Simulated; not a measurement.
**The interstitial N_i (void) in SiC (F-43m) at charge +1**

One charge state (+1) of a interstitial in SiC (F-43m), run in a cell of 54 host atoms with 1 N put in.

Program: an electronic-structure code. Level of theory: plane-wave PAW DFT, r2SCAN; relaxation and single points of a defect supercell at fixed charge in a uniform background. Results are calculated unless marked as measured.

**1. The structure**

The cell holds 55 atoms: 27 Si, 27 C and 1 N. Its edges and angles: a = 9.242 Å, b = 9.242 Å, c = 9.242 Å, α = 60.0°, β = 60.0°, γ = 60.0°. It derives from SiC (space group F-43m). Nearest the centre at fractional (0.250, 0.250, 0.917): N55 at 0.00 Å, Si25 at 1.89 Å, Si7 at 1.89 Å, Si19 at 1.89 Å, Si29 at 1.89 Å, C20 at 2.18 Å, C8 at 2.18 Å, C2 at 2.18 Å. The cell carries charge +1.

The host's dielectric constants go in as inputs: 7.06 for the electrons alone, 10.43 with the ions, computed on the host (DFPT, PBEsol, on the r2SCAN cell), and a cell off the functional's own equilibrium shifts the ionic part.

The cell's shortest repeat is 9.2 Å.

**2. Relaxing the atoms, r2SCAN**

Each atom starts 0.05 Å or so off its site in a random direction: a symmetric start keeps its symmetry, and would miss off-centre moves and Jahn–Teller distortions. Forces are taken on a 2×2×2 shifted mesh. The cell holds 1 electron fewer than the neutral one, with a uniform background that keeps it neutral on the whole.

File qp1.relax/input.yaml:

```yaml
crystal:
  lattice:
    - [0.0, 6.53488873, 6.53488873]
    - [6.53488873, 0.0, 6.53488873]
    - [6.53488873, 6.53488873, 0.0]
  atoms:
    - { symbol: Si, position: [0.0, 0.0, 0.0] }
    - { symbol: C, position: [0.08333333, 0.08333333, 0.08333333] }
    - { symbol: Si, position: [0.0, 0.0, 0.33333333] }
    - { symbol: C, position: [0.08333333, 0.08333333, 0.41666667] }
    - { symbol: Si, position: [0.0, 0.0, 0.66666667] }
    - { symbol: C, position: [0.08333333, 0.08333333, 0.75] }
    - { symbol: Si, position: [0.0, 0.33333333, 0.0] }
    - { symbol: C, position: [0.08333333, 0.41666667, 0.08333333] }
    - { symbol: Si, position: [0.0, 0.33333333, 0.33333333] }
    - { symbol: C, position: [0.08333333, 0.41666667, 0.41666667] }
    - { symbol: Si, position: [0.0, 0.33333333, 0.66666667] }
    - { symbol: C, position: [0.08333333, 0.41666667, 0.75] }
    - { symbol: Si, position: [0.0, 0.66666667, 0.0] }
    - { symbol: C, position: [0.08333333, 0.75, 0.08333333] }
    - { symbol: Si, position: [0.0, 0.66666667, 0.33333333] }
    - { symbol: C, position: [0.08333333, 0.75, 0.41666667] }
    - { symbol: Si, position: [0.0, 0.66666667, 0.66666667] }
    - { symbol: C, position: [0.08333333, 0.75, 0.75] }
    - { symbol: Si, position: [0.33333333, 0.0, 0.0] }
    - { symbol: C, position: [0.41666667, 0.08333333, 0.08333333] }
    - { symbol: Si, position: [0.33333333, 0.0, 0.33333333] }
    - { symbol: C, position: [0.41666667, 0.08333333, 0.41666667] }
    - { symbol: Si, position: [0.33333333, 0.0, 0.66666667] }
    - { symbol: C, position: [0.41666667, 0.08333333, 0.75] }
    - { symbol: Si, position: [0.33333333, 0.33333333, 0.0] }
    - { symbol: C, position: [0.41666667, 0.41666667, 0.08333333] }
    - { symbol: Si, position: [0.33333333, 0.33333333, 0.33333333] }
    - { symbol: C, position: [0.41666667, 0.41666667, 0.41666667] }
    - { symbol: Si, position: [0.33333333, 0.33333333, 0.66666667] }
    - { symbol: C, position: [0.41666667, 0.41666667, 0.75] }
    - { symbol: Si, position: [0.33333333, 0.66666667, 0.0] }
    - { symbol: C, position: [0.41666667, 0.75, 0.08333333] }
    - { symbol: Si, position: [0.33333333, 0.66666667, 0.33333333] }
    - { symbol: C, position: [0.41666667, 0.75, 0.41666667] }
    - { symbol: Si, position: [0.33333333, 0.66666667, 0.66666667] }
    - { symbol: C, position: [0.41666667, 0.75, 0.75] }
    - { symbol: Si, position: [0.66666667, 0.0, 0.0] }
    - { symbol: C, position: [0.75, 0.08333333, 0.08333333] }
    - { symbol: Si, position: [0.66666667, 0.0, 0.33333333] }
    - { symbol: C, position: [0.75, 0.08333333, 0.41666667] }
    - { symbol: Si, position: [0.66666667, 0.0, 0.66666667] }
    - { symbol: C, position: [0.75, 0.08333333, 0.75] }
    - { symbol: Si, position: [0.66666667, 0.33333333, 0.0] }
    - { symbol: C, position: [0.75, 0.41666667, 0.08333333] }
    - { symbol: Si, position: [0.66666667, 0.33333333, 0.33333333] }
    - { symbol: C, position: [0.75, 0.41666667, 0.41666667] }
    - { symbol: Si, position: [0.66666667, 0.33333333, 0.66666667] }
    - { symbol: C, position: [0.75, 0.41666667, 0.75] }
    - { symbol: Si, position: [0.66666667, 0.66666667, 0.0] }
    - { symbol: C, position: [0.75, 0.75, 0.08333333] }
    - { symbol: Si, position: [0.66666667, 0.66666667, 0.33333333] }
    - { symbol: C, position: [0.75, 0.75, 0.41666667] }
    - { symbol: Si, position: [0.66666667, 0.66666667, 0.66666667] }
    - { symbol: C, position: [0.75, 0.75, 0.75] }
    - { symbol: "N", position: [0.25, 0.25, 0.916667] }
  host:
    repeats: [3, 3, 3]
    atoms:
      - { symbol: Si, position: [0.0, 0.0, 0.0] }
      - { symbol: C, position: [0.25, 0.25, 0.25] }
total_charge: 1
basis:
  ecutwfc: 500
  xc_grid: 2
hamiltonian:
  xc: r2scan
  pseudopotentials: { kind: paw, paw: { folder: soft_1 } }
kpoints:
  mp_grid: { grid: [2, 2, 2], shift: [0.5, 0.5, 0.5] }
scf:
  occupations: { method: fixed }
  max_iter: 60
output:
  forces: true
  charged_corrections:
    epsilon: 7.06
    static_epsilon: 10.43
    defect_position: [0.25, 0.25, 0.916667]
relax:
  f_tol: 0.02
  max_steps: 80
  random_displacement: { amplitude: 0.05, seed: 704 }
checkpoint:
  write: "../qp1.relax.run"
  compress: false
  write_wavefunctions: true
  write_every: 100000
```

Started as:

```console
$ dft run input.yaml --threads 4 --pin off --max-ram 7536MiB --backend cpu --events-out ev --progress --plain --runs-dir out
```

Numbers of over 12 decimals in the logs are rounded to 6 here.

The log of the run:

```text
[... repeated set-up lines and file paths are left out, and long positions are rounded to six places ...]
Engine: dft, aarch64-unknown-linux-gnu
Pseudopotentials: kind: paw
Pseudopotential: Si, paw, valence charge 4, recommended cutoff 500 eV (meta_gga), soft_1/Si.paw
Pseudopotential: C, paw, valence charge 4, recommended cutoff 500 eV (meta_gga), soft_1/C.paw
Pseudopotential: N, paw, valence charge 5, recommended cutoff 500 eV (meta_gga), soft_1/N.paw
Functional definition: r2SCAN
  parameter k0 = 0.174
  parameter k1 = 0.065
  parameter a1 = 4.9479
  exchange = r2scan_x(k0 = k0, k1 = k1, a1 = a1)
  correlation = r2scan_c
Crystal: 55 atoms, lattice volume = 558.142 Å³
Basis set: ecut = 500 eV, 14163 PW (Γ), exchange–correlation on 144×144×144 points (8 copies of the dense FFT grid, shifted against one another)
Bands: 165, of which v1, the nominal top of the filled ones, is band 110 counted from 1 (109 counted from 0)
Symmetry: 1 space group operations
k-points: 4 of 8 (time reversal used)
Non-local potential: Si, projectors of the file, l = 0: 2, l = 1: 2, l = 2: 1
Non-local potential: C, projectors of the file, l = 0: 2, l = 1: 2, l = 2: 1
Non-local potential: N, projectors of the file, l = 0: 2, l = 1: 2, l = 2: 1
PAW form: soft (Blöchl's): semilocal exchange-correlation on the pseudo side does not see the compensation charge
PAW frozen core: Si, regenerated for the run's functional (the file was generated under x = pbe(κ = 0.804, μ = 0.219515), c = pbe(β = 0.066725))
PAW frozen core: C, regenerated for the run's functional (the file was generated under x = pbe(κ = 0.804, μ = 0.219515), c = pbe(β = 0.066725))
PAW frozen core: N, regenerated for the run's functional (the file was generated under x = pbe(κ = 0.804, μ = 0.219515), c = pbe(β = 0.066725))
PAW one-centre angular grid: Si, 302 points (default); XC on 160 Gauss nodes
PAW one-centre angular grid: C, 302 points (default); XC on 219 of its mesh's 2255 points in the sphere
PAW one-centre angular grid: N, 302 points (default); XC on 160 Gauss nodes
Initial density: superposition of atomic densities (chi_scale 0.1, normalization cell, long waves kept (reshape's long-wave potential 0.26 eV rms))
Initial wavefunctions: pseudopotential atomic-orbital guess
Functional: x = r2scan, c = r2scan; τ floored in thin density (d = 2e-4 eV/Å³)
SCF iter   1: F=—  HF=-24481.568434 eV  |F-HF|=—  |Δ(HF+E_count)|=         —  Δρ=1.36e-1  dr2=1.31e2  dr2_τ=1.40e1  ethr=3.10e-3  ⟨swp⟩=4.0  Hψ=2309  notcnv=0  defer=212
preconditioner: auto → Resta (q_TF=auto, 2.336 Å⁻¹)  ε∞=4.0  [insulator: Δε(μ)=0.079 eV  Ē_g=13.539 eV  n_scr=112 (ndim 8)  ℏωp=23.3 eV  f_vac=0.000  ε∞_Penn≈4.0]
SCF iter   2: F=—  HF=-24449.743238 eV  |F-HF|=—  |Δ(HF+E_count)|=    3.18e1  Δρ=5.28e-2  dr2=1.48e1  dr2_τ=1.98e0  ethr=3.10e-3  ⟨swp⟩=4.0  Hψ=1421  notcnv=0  defer=212
SCF iter   3: F=—  HF=-24450.516003 eV  |F-HF|=—  |Δ(HF+E_count)|=   7.73e-1  Δρ=2.77e-2  dr2=4.67e0  dr2_τ=5.53e-1  ethr=3.10e-3  ⟨swp⟩=4.0  Hψ=1163  notcnv=0  defer=212
SCF iter   4: F=—  HF=-24450.332332 eV  |F-HF|=—  |Δ(HF+E_count)|=   1.84e-1  Δρ=1.25e-2  dr2=6.85e-1  dr2_τ=5.07e-2  ethr=2.12e-3  ⟨swp⟩=3.0  Hψ=1148  notcnv=0  defer=212
SCF iter   5: F=—  HF=-24450.401537 eV  |F-HF|=—  |Δ(HF+E_count)|=   6.92e-2  Δρ=4.40e-3  dr2=1.40e-1  dr2_τ=1.04e-2  ethr=3.12e-4  ⟨swp⟩=3.0  Hψ=708  notcnv=0  defer=212
SCF iter   6: F=—  HF=-24450.390841 eV  |F-HF|=—  |Δ(HF+E_count)|=   1.07e-2  Δρ=1.13e-3  dr2=5.81e-3  dr2_τ=5.80e-4  ethr=6.35e-5  ⟨swp⟩=3.0  Hψ=925  notcnv=0  defer=212
SCF iter   7: F=—  HF=-24450.391856 eV  |F-HF|=—  |Δ(HF+E_count)|=   1.01e-3  Δρ=3.53e-4  dr2=6.55e-4  dr2_τ=6.29e-5  ethr=2.64e-6  ⟨swp⟩=2.0  Hψ=824  notcnv=0  defer=212
SCF iter   8: F=—  HF=-24450.392009 eV  |F-HF|=—  |Δ(HF+E_count)|=   1.53e-4  Δρ=1.14e-4  dr2=6.06e-5  dr2_τ=5.23e-6  ethr=2.98e-7  ⟨swp⟩=2.0  Hψ=840  notcnv=0  defer=212
SCF iter   9: F=-24450.392020 eV  HF=-24450.392022 eV  |F-HF|=2.47e-6  |Δ(HF+E_count)|=   1.36e-5  Δρ=3.22e-5  dr2=6.19e-6  dr2_τ=5.83e-7  ethr=4.55e-9  ⟨swp⟩=5.0  Hψ=2276  notcnv=0
SCF 1 converged in 9 iterations: F = -24450.392020 eV  dr2 = 6.19e-6
  greatest PAW one-centre occupation: 0.868 electrons in one spin orbital (limit 2), on the N atom at site 54 (counted from 0), in its partial waves of l = 0
relax step   1: F+E_penalty+E_count = -24450.39201989 eV  Δ(F+E_penalty+E_count) = +0.000e0 eV  max|allowed force component| = 2.043e0 eV/Å  Δτ_max = 0.0000 Å  (9 SCF iters, dr2 threshold 1.00e-5 eV, accepted)
[... the SCF cycles and remarks between the steps are left out from here to the last step ...]
relax step   2: F+E_penalty+E_count = -24452.17781595 eV  Δ(F+E_penalty+E_count) = -1.786e0 eV  max|allowed force component| = 1.102e0 eV/Å  Δτ_max = 0.0863 Å  (7 SCF iters, dr2 threshold 1.00e-4 eV, accepted)
relax step   3: F+E_penalty+E_count = -24452.71525043 eV  Δ(F+E_penalty+E_count) = -5.374e-1 eV  max|allowed force component| = 9.431e-1 eV/Å  Δτ_max = 0.0915 Å  (6 SCF iters, dr2 threshold 7.59e-5 eV, accepted)
relax step   4: F+E_penalty+E_count = -24452.91489844 eV  Δ(F+E_penalty+E_count) = -1.996e-1 eV  max|allowed force component| = 1.320e0 eV/Å  Δτ_max = 0.0492 Å  (6 SCF iters, dr2 threshold 1.00e-4 eV, accepted)
relax step   5: F+E_penalty+E_count = -24452.70439858 eV  Δ(F+E_penalty+E_count) = +2.105e-1 eV  max|allowed force component| = 1.706e0 eV/Å  Δτ_max = 0.1930 Å  (7 SCF iters, dr2 threshold 1.00e-4 eV, rejected (line search))
relax step   6: F+E_penalty+E_count = -24453.16840031 eV  Δ(F+E_penalty+E_count) = -2.535e-1 eV  max|allowed force component| = 1.887e0 eV/Å  Δτ_max = 0.0957 Å  (9 SCF iters, accepted)
relax step   7: F+E_penalty+E_count = -24453.43631070 eV  Δ(F+E_penalty+E_count) = -2.679e-1 eV  max|allowed force component| = 2.214e0 eV/Å  Δτ_max = 0.0989 Å  (6 SCF iters, dr2 threshold 1.00e-4 eV, accepted)
relax step   8: F+E_penalty+E_count = -24453.82001170 eV  Δ(F+E_penalty+E_count) = -3.837e-1 eV  max|allowed force component| = 2.041e0 eV/Å  Δτ_max = 0.1463 Å  (5 SCF iters, dr2 threshold 1.00e-4 eV, accepted)
relax step   9: F+E_penalty+E_count = -24454.17445175 eV  Δ(F+E_penalty+E_count) = -3.544e-1 eV  max|allowed force component| = 1.519e0 eV/Å  Δτ_max = 0.1926 Å  (6 SCF iters, dr2 threshold 1.00e-4 eV, accepted)
relax step  10: F+E_penalty+E_count = -24454.62831544 eV  Δ(F+E_penalty+E_count) = -4.539e-1 eV  max|allowed force component| = 2.366e0 eV/Å  Δτ_max = 0.1946 Å  (6 SCF iters, dr2 threshold 1.00e-4 eV, accepted)
relax step  11: F+E_penalty+E_count = -24455.44446268 eV  Δ(F+E_penalty+E_count) = -8.161e-1 eV  max|allowed force component| = 1.805e0 eV/Å  Δτ_max = 0.1954 Å  (7 SCF iters, dr2 threshold 1.00e-4 eV, accepted)
relax step  12: F+E_penalty+E_count = -24455.78768179 eV  Δ(F+E_penalty+E_count) = -3.432e-1 eV  max|allowed force component| = 5.762e0 eV/Å  Δτ_max = 0.1950 Å  (6 SCF iters, dr2 threshold 1.00e-4 eV, accepted)
relax step  13: F+E_penalty+E_count = -24456.39478897 eV  Δ(F+E_penalty+E_count) = -6.071e-1 eV  max|allowed force component| = 8.498e-1 eV/Å  Δτ_max = 0.1949 Å  (6 SCF iters, dr2 threshold 1.00e-4 eV, accepted)
relax step  14: F+E_penalty+E_count = -24456.46442986 eV  Δ(F+E_penalty+E_count) = -6.964e-2 eV  max|allowed force component| = 1.343e0 eV/Å  Δτ_max = 0.1600 Å  (6 SCF iters, dr2 threshold 4.51e-5 eV, accepted)
relax step  15: F+E_penalty+E_count = -24456.55328135 eV  Δ(F+E_penalty+E_count) = -8.885e-2 eV  max|allowed force component| = 7.059e-1 eV/Å  Δτ_max = 0.0687 Å  (5 SCF iters, dr2 threshold 1.00e-4 eV, accepted)
relax step  16: F+E_penalty+E_count = -24456.59506456 eV  Δ(F+E_penalty+E_count) = -4.178e-2 eV  max|allowed force component| = 3.971e-2 eV/Å  Δτ_max = 0.0280 Å  (4 SCF iters, dr2 threshold 1.00e-4 eV, accepted)
relax step  17: F+E_penalty+E_count = -24456.59507827 eV  Δ(F+E_penalty+E_count) = -1.371e-5 eV  max|allowed force component| = 3.786e-2 eV/Å  Δτ_max = 0.0000 Å  (4 SCF iters, accepted)
SCF iter   1: F=—  HF=-24456.596219 eV  |F-HF|=—  |Δ(HF+E_count)|=         —  Δρ=4.99e-4  dr2=1.33e-3  dr2_τ=1.36e-3  ethr=1.14e-5  ⟨swp⟩=5.0  Hψ=1316  notcnv=0  defer=212
SCF iter   2: F=—  HF=-24456.596158 eV  |F-HF|=—  |Δ(HF+E_count)|=   6.10e-5  Δρ=2.80e-4  dr2=3.74e-4  dr2_τ=4.55e-6  ethr=6.03e-7  ⟨swp⟩=2.5  Hψ=1022  notcnv=0  defer=212
SCF iter   3: F=—  HF=-24456.596117 eV  |F-HF|=—  |Δ(HF+E_count)|=   4.12e-5  Δρ=6.96e-5  dr2=2.44e-5  dr2_τ=4.93e-6  ethr=1.70e-7  ⟨swp⟩=2.0  Hψ=905  notcnv=0  defer=212
SCF iter   4: F=—  HF=-24456.595877 eV  |F-HF|=—  |Δ(HF+E_count)|=   2.40e-4  Δρ=2.17e-5  dr2=1.66e-6  dr2_τ=1.92e-7  ethr=1.11e-8  ⟨swp⟩=2.0  Hψ=905  notcnv=0  defer=203
SCF iter   5: F=—  HF=-24456.595878 eV  |F-HF|=—  |Δ(HF+E_count)|=   6.51e-7  Δρ=5.95e-6  dr2=1.55e-7  dr2_τ=2.13e-8  ethr=7.54e-10  ⟨swp⟩=2.0  Hψ=905  notcnv=0  defer=203
SCF iter   6: F=-24456.595878 eV  HF=-24456.595878 eV  |F-HF|=3.24e-10  |Δ(HF+E_count)|=   5.31e-8  Δρ=1.08e-6  dr2=6.25e-9  dr2_τ=7.77e-10  ethr=4.55e-11  ⟨swp⟩=5.0  Hψ=2324  notcnv=0
SCF 18 converged in 6 iterations: F = -24456.595878 eV  dr2 = 6.25e-9
relax step  18: F+E_penalty+E_count = -24456.59587767 eV  Δ(F+E_penalty+E_count) = -7.994e-4 eV  max|allowed force component| = 1.650e-2 eV/Å  Δτ_max = 0.0055 Å  (6 SCF iters, accepted)
NSCF: frozen V_eff on 4 k-points
the band table was solved once a step of the walk had ended and its energy, with any forces and stress, was formed, with the checks that follow a solve (3860 applications of the Hamiltonian). They found nothing against the state; [...]
iter 1 solved again at ethr=2.84e-12 eV; its pass at ethr=3.10e-3 eV (dr2=6.25e-9 eV) is discarded
SCF iter   1: F=—  HF=-24456.595878 eV  |F-HF|=—  |Δ(HF+E_count)|=         —  Δρ=1.08e-6  dr2=6.25e-9  dr2_τ=7.77e-10  ethr=2.84e-12  ⟨swp⟩=2.0  Hψ=2262  notcnv=0
SCF iter   2: F=-24456.595878 eV  HF=-24456.595878 eV  |F-HF|=1.07e-9  |Δ(HF+E_count)|=   1.00e-9  Δρ=5.73e-7  dr2=1.47e-9  dr2_τ=6.32e-11  ethr=2.84e-12  ⟨swp⟩=3.0  Hψ=1448  notcnv=0
SCF 19 converged in 2 iterations: F = -24456.595878 eV  dr2 = 1.47e-9
NSCF: frozen V_eff on 4 k-points
the band table was solved once a step of the walk had ended and its energy, with any forces and stress, was formed, with the checks that follow a solve (2458 applications of the Hamiltonian). They found nothing against the state; [...]
SCF converged after 2 iterations
Free energy (F): -24456.595878 eV
Harris-Foulkes:  -24456.595878 eV  (|F-HF|=1.07e-9)
Internal energy: -24456.595878 eV  (E = F + TS)
E sigma→0 (E₀):  -24456.595878 eV
Fermi energy:    10.481327 eV
--- Per-component energies (eV) ---
  E_band       = 701.941582
  E_kinetic    = 3747.188626
  E_local      = -2839.966843  (includes V_loc(G=0)·N_el)
  E_nonlocal   = 1225.317281
  E_hartree    = 974.952012
  E_xc         = -2792.767880
  E_vxc        = -3257.180157  (∫ρ·V_xc dr)
  E_paw        = -16869.040785  (= ΣΔE_a)
  E_vpaw       = -275.878748  (= ΣTr[D̂ρ^β])
  E_aug_tail   = 0.000384  (compensation charges beyond the density's cutoff)
  E_vtau       = 152.557031  (kinetic-family band-sum trace: ∫τ·v_τ [+ j·A + Jᵃ·Aᵃ] dr)
  E_ewald      = -7899.516518
  E_core_change = -2.762153  (= ΣΔE_core)
  E_smearing   = -0.000000  (= −TS)
  E_closure    = -0.000000  (closes the sum)
  E_deformation_potential = 18.274623  (in the stress; not in F)
  Σ components = -24456.595878   (vs F -24456.595878, Δ=0.00e0)
--- Forces (eV/Å), atoms counted from 1 ---
  atom   1  Si    -0.00590119    -0.00229938    -0.00636106
  atom   2  C     -0.00059592     0.00091578     0.00867096
  [... 4 atoms left out ...]
  atom   7  Si     0.01103375    -0.00394783    -0.00681546
  atom   8  C     -0.00242550     0.00254395    -0.00001919
  [... 10 atoms left out ...]
  atom  19  Si     0.00133686     0.01123529    -0.00959457
  atom  20  C      0.00516842     0.00072084    -0.00113876
  [... 3 atoms left out ...]
  atom  24  C      0.00558037    -0.00087283     0.00437366
  atom  25  Si     0.01343836     0.00591475     0.00634057
  [... 3 atoms left out ...]
  atom  29  Si     0.00086195    -0.01566568     0.00996960
  atom  30  C      0.00372361     0.00252536    -0.00406684
  [... 24 atoms left out ...]
  atom  55  N     -0.01007564     0.00023007    -0.00103112
  max |Σ_I F_I| component: 5.52e-3 eV/Å
--- Charged-cell corrections in eV (Makov–Payne, q = +1.000 e, ε = 10.430) ---
  F (periodic)     = -24456.595878  (uncorrected; the corrections below are reported, never added to it)
  E_corr1          = +0.242156  (monopole, q²α_M/2εL)
  F Makov-Payne    = -24456.353721  (F + E_corr1; no measured alignment; for a localised charge, not one spread in a band: unchecked)
  no potential alignment in this run, which stands beside a crystal: run the host's input off dft write-host-input, and read the two finished runs by dft place-levels (neither reads a slab, a wire or a sheet, whose cell leaves a vacuum)
--- Band table (eV) ---
  k-point 0: bands = ["-10.1430", "-6.4524", "-5.4607", "-4.9160", [... 157 left out ...] "18.3580", "18.4665", "18.5160", "18.6936"]
  k-point 1: bands = ["-10.1417", "-6.1477", "-5.7909", "-5.4134", [... 157 left out ...] "18.1670", "18.2187", "18.3788", "18.4328"]
  [... further k-points left out ...]
--- Relaxed structure (18 steps of the walk, 17 accepted, 0 SCFs on fresh bases) ---
  F+E_penalty+E_count = -24456.59587767 eV   max|allowed force component| = 1.650e-2 eV/Å
  atoms:
    - { symbol: Si, position: [-0.001291, 0.000756, 0.003395] }
    - { symbol: C, position: [0.072594, 0.087187, 0.092974] }
    [... 4 atoms left out ...]
    - { symbol: Si, position: [-0.008078, 0.337902, 0.006994] }
    - { symbol: C, position: [0.079331, 0.418973, 0.088160] }
    [... 10 atoms left out ...]
    - { symbol: Si, position: [0.314805, 0.007288, 0.028704] }
    - { symbol: C, position: [0.413018, 0.087012, 0.092829] }
    [... 3 atoms left out ...]
    - { symbol: C, position: [0.462447, 0.035947, 0.705176] }
    - { symbol: Si, position: [0.328950, 0.337716, 0.006908] }
    [... 3 atoms left out ...]
    - { symbol: Si, position: [0.315040, 0.359556, 0.676418] }
    - { symbol: C, position: [0.413137, 0.423668, 0.756199] }
    [... 24 atoms left out ...]
    - { symbol: N, position: [0.360183, 0.137333, 0.806452] }
```

Wall time 6.8 min (4 threads of Arm Neoverse V1, shared host); peak memory 2.8 GiB.

The steps of the relaxation:

| step | energy less that of the first step (eV) | largest force component (eV/Å) |
| --- | --- | --- |
| 1 | 0.0000 | 2.0427 |
| 2 | -1.7858 | 1.1018 |
| 3 | -2.3232 | 0.9431 |
| 4 | -2.5229 | 1.3200 |
| 5 | -2.3124 | 1.7061 |
| 6 | -2.7764 | 1.8869 |
| 7 | -3.0443 | 2.2139 |
| 8 | -3.4280 | 2.0409 |
| 9 | -3.7824 | 1.5193 |
| 10 | -4.2363 | 2.3658 |
| 11 | -5.0524 | 1.8053 |
| 12 | -5.3957 | 5.7616 |
| 13 | -6.0028 | 0.8498 |
| 14 | -6.0724 | 1.3433 |
| 15 | -6.1613 | 0.7059 |
| 16 | -6.2030 | 0.0397 |
| 17 | -6.2031 | 0.0379 |
| 18 | -6.2039 | 0.0165 |

Relaxation step 5 was tried and not accepted.

The atoms that moved most (Å, from the sites as typed, ahead of the random displacement, the mean shift of all atoms taken out):

| atom | dx | dy | dz | length |
| --- | --- | --- | --- | --- |
| N55 | -1.451 | -0.005 | -0.005 | 1.451 |
| C24 | -0.598 | 0.001 | 0.001 | 0.598 |
| Si29 | 0.240 | -0.061 | 0.063 | 0.256 |
| Si19 | 0.240 | 0.061 | -0.062 | 0.256 |
| Si41 | -0.170 | 0.103 | 0.104 | 0.224 |
| Si23 | -0.173 | -0.101 | -0.102 | 0.224 |
| C2 | 0.093 | -0.012 | -0.034 | 0.100 |
| C12 | 0.093 | -0.033 | -0.011 | 0.099 |

The largest force component ends at 0.0165 eV/Å, within the tolerance of 0.02 eV/Å. The energy fell by 6.20 eV, counted from the randomly displaced start.

Neighbours of N55 at the end:

| atom | distance (Å) |
| --- | --- |
| C24 | 1.324 |
| Si29 | 1.736 |
| Si19 | 1.736 |
| Si23 | 2.601 |
| Si41 | 2.611 |
| C12 | 2.693 |
| C2 | 2.694 |
| C20 | 2.701 |
| C30 | 2.701 |

Among the atoms that came to bonding distance: C24–N55 1.32 Å (from 2.18).

(Part 1 of 2 ends here.)

[Logs are printed without paths, hosts, clocks, repeated set-up lines and the standing remarks that a program may print on its own settings, such as how far it seeks lower states.]

[Hosts, paths, dates, database ids (printed as entryN), source tags and the programs' standing remarks are cut or masked in the printed files.]

[A defect's name tells the site on which it was built; relaxed atoms can leave that site.]

[For some hosts the program warned that the k-mesh of the response run may be too coarse for force constants and the static dielectric constant; such warnings are not shown here.]
